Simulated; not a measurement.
# ZrRu (Pm-3m): from the cell to its phonons, part 2 of 2

Task: relax ZrRu (Pm-3m), then find its harmonic phonons.

DFT PBEsol, scalar-relativistic, plane waves, PAW; PAW set soft_1.

So far. Step 3 (Relaxing to small forces for the phonons): The forces vanish by symmetry and the pressure is 0.000 GPa, within the tolerances set. The cell now holds 16.88 Å³/atom. Step 4 (Modes at Γ): Before it was imposed, the acoustic sum rule was missed by 1.2e-4 eV/Å². Small misses are needed for a sound result but don't prove that mesh and cutoff are converged. The lowest optical mode is real, 191 cm⁻¹. The relaxed cell has a = 3.232 Å (conventional setting).

## 5. Response at finite wavevector (continued)

Harmonic thermodynamic functions per atom, from the density of states. Interpolated from a 4×4×4 q mesh. Thermodynamic functions, by row:

```
T (K)  F_vib (meV/atom)  S (J/mol-atom/K)  C_V (J/mol-atom/K)
    0             32.04                 0                   0
   50              31.8             1.876               5.314
  100             29.08             8.973               15.31
  200             12.54             22.18               21.86
  300             -15.5             31.41                23.5
  400            -51.76             38.27               24.11
  500            -94.33             43.69               24.41
  600              -142             48.15               24.57
  700            -193.9             51.95               24.67
  800            -249.5             55.24               24.73
  900            -308.3             58.16               24.77
 1000            -369.9             60.77               24.81
```

Harmonic mean-square displacement, third of the trace. Interpolated from a 4×4×4 q mesh. Mean square displacements, by row:

```
T (K)  Zr1 U_eq (Å²)  Ru2 U_eq (Å²)
    0        0.00115        0.00109
  100        0.00163        0.00155
  300        0.00385        0.00367
  600        0.00748        0.00715
```

Symmetry leaves 10 wavevectors to solve. The lowest mode among them, the acoustic zeros apart, lies at q = (0, 0, 0.25) and is real, 68.1 cm⁻¹.

## 6. Isotope substitution, element Ru, natural mass 101.07 amu

An isotope changes the mass and not the force constants, so no new electronic calculation is needed; the shifts show which modes move this element.

The same force constants with the mass of Ru changed from 101.070 to 103.905 u (phonopy, no LO-TO term). Both lists are sorted by frequency; levels can cross, so a row need not hold one and the same mode. Modes under 3 cm⁻¹ are left out. Isotope shifts, by row:

```
          q  rank  natural mass (cm⁻¹)  changed mass (cm⁻¹)
      0 0 0     4                  191                189.8
      0 0 0     5                  191                189.8
      0 0 0     6                  191                189.8
   0 0 0.25     1                68.13                67.71
   0 0 0.25     2                68.13                67.71
   0 0 0.25     3                137.7                136.2
   0 0 0.25     4                179.7                178.3
   0 0 0.25     5                179.7                178.3
   0 0 0.25     6                229.7                229.1
   0 0 -0.5     1                111.5                111.5
   0 0 -0.5     2                111.5                111.5
   0 0 -0.5     3                156.9                154.7
   0 0 -0.5     4                156.9                154.7
   0 0 -0.5     5                187.2                184.6
   0 0 -0.5     6                278.8                278.8
0 0.25 0.25     1                95.53                95.03
0 0.25 0.25     2                113.1                112.1
0 0.25 0.25     3                166.2                164.2
0 0.25 0.25     4                173.1                171.6
0 0.25 0.25     5                210.1                209.6
0 0.25 0.25     6                210.7                209.8
```

A mode of this element alone would shift by -1.37 %. The highest zone-centre frequency without the field goes from 191.0 to 189.8 cm⁻¹ (-0.6 %). The product of the frequency ratios over all optical modes at Γ is 0.981; the product rule, (m/m′)^(3k/2) (M′/M)^(3/2) with k = 1 such atoms and M the mass of the cell, gives 0.981.

## 7. Another isotope, element Zr, natural mass 91.222 amu

The same for Zr, from 91.22 to 95.91 u.

The same force constants with the mass of Zr changed from 91.222 to 95.908 u (phonopy, no LO-TO term). Both lists are sorted by frequency; levels can cross, so a row need not hold one and the same mode. Modes under 3 cm⁻¹ are left out. Isotope shifts, by row:

```
          q  rank  natural mass (cm⁻¹)  changed mass (cm⁻¹)
      0 0 0     4                  191                188.5
      0 0 0     5                  191                188.5
      0 0 0     6                  191                188.5
   0 0 0.25     1                68.13                67.18
   0 0 0.25     2                68.13                67.18
   0 0 0.25     3                137.7                136.9
   0 0 0.25     4                179.7                177.7
   0 0 0.25     5                179.7                177.7
   0 0 0.25     6                229.7                225.3
   0 0 -0.5     1                111.5                108.8
   0 0 -0.5     2                111.5                108.8
   0 0 -0.5     3                156.9                156.9
   0 0 -0.5     4                156.9                156.9
   0 0 -0.5     5                187.2                187.2
   0 0 -0.5     6                278.8                271.9
0 0.25 0.25     1                95.53                94.03
0 0.25 0.25     2                113.1                  112
0 0.25 0.25     3                166.2                165.8
0 0.25 0.25     4                173.1                171.5
0 0.25 0.25     5                210.1                205.5
0 0.25 0.25     6                210.7                207.3
```

A mode of this element alone would shift by -2.47 %. The highest zone-centre frequency without the field goes from 191.0 to 188.5 cm⁻¹ (-1.3 %). The product of the frequency ratios over all optical modes at Γ is 0.962; the product rule, (m/m′)^(3k/2) (M′/M)^(3/2) with k = 1 such atoms and M the mass of the cell, gives 0.962.

## 8. Outcome

| Item | Value |
| --- | --- |
| space group after relaxation (within 0.01 Å) | Pm-3m |
| volume per atom | 16.9 Å³ |
| electronic character | no gap on this mesh |
| highest optical mode at the zone centre (no LO-TO term) | 191 cm⁻¹ |
| lowest optical zone-centre mode | 191 cm⁻¹ |
| lowest mode on the q mesh (acoustic modes at Γ apart) | 68.1 cm⁻¹ |
| highest frequency on the path or at a solved wavevector | 279 cm⁻¹ |
| zero-point energy per atom | 32.0 meV |
| heat capacity at 300 K | 23.5 J/(mol atoms K) |
| vibrational entropy at 300 K | 31.4 J/(mol atoms K) |
| Debye temperature (second moment) | 330 K |
| imaginary modes on the 4×4×4 q mesh | none |

In words: The structure is a minimum as far as tested: no mode is imaginary at the 10 irreducible wavevectors of the 4×4×4 mesh, and the softest away from the acoustic zeros lies at 68 cm⁻¹. The optical modes at Γ form one degenerate level at 191 cm⁻¹. With no gap, or one that is small against the smearing, the frequencies hang on the k mesh and the smearing, most of all near Kohn anomalies. The PAW files were made for PBE and serve the other functionals too. These are harmonic frequencies at zero temperature: anharmonic shifts, linewidths and thermal expansion are left out.

The run (DFPT phonons, PBEsol, ZrRu, 2 atoms, k-mesh 16×16×16, cutoff 420 eV, q-mesh 4×4×4) took 10 min on 4 threads of Arm Neoverse V1, shared host.

[Logs are printed without paths, hosts, clocks, repeated set-up lines and the standing remarks that a program may print on its own settings, such as how far it seeks lower states.]

[Hosts, paths, dates, database ids (printed as entryN), source tags and the programs' standing remarks are cut or masked in the printed files.]
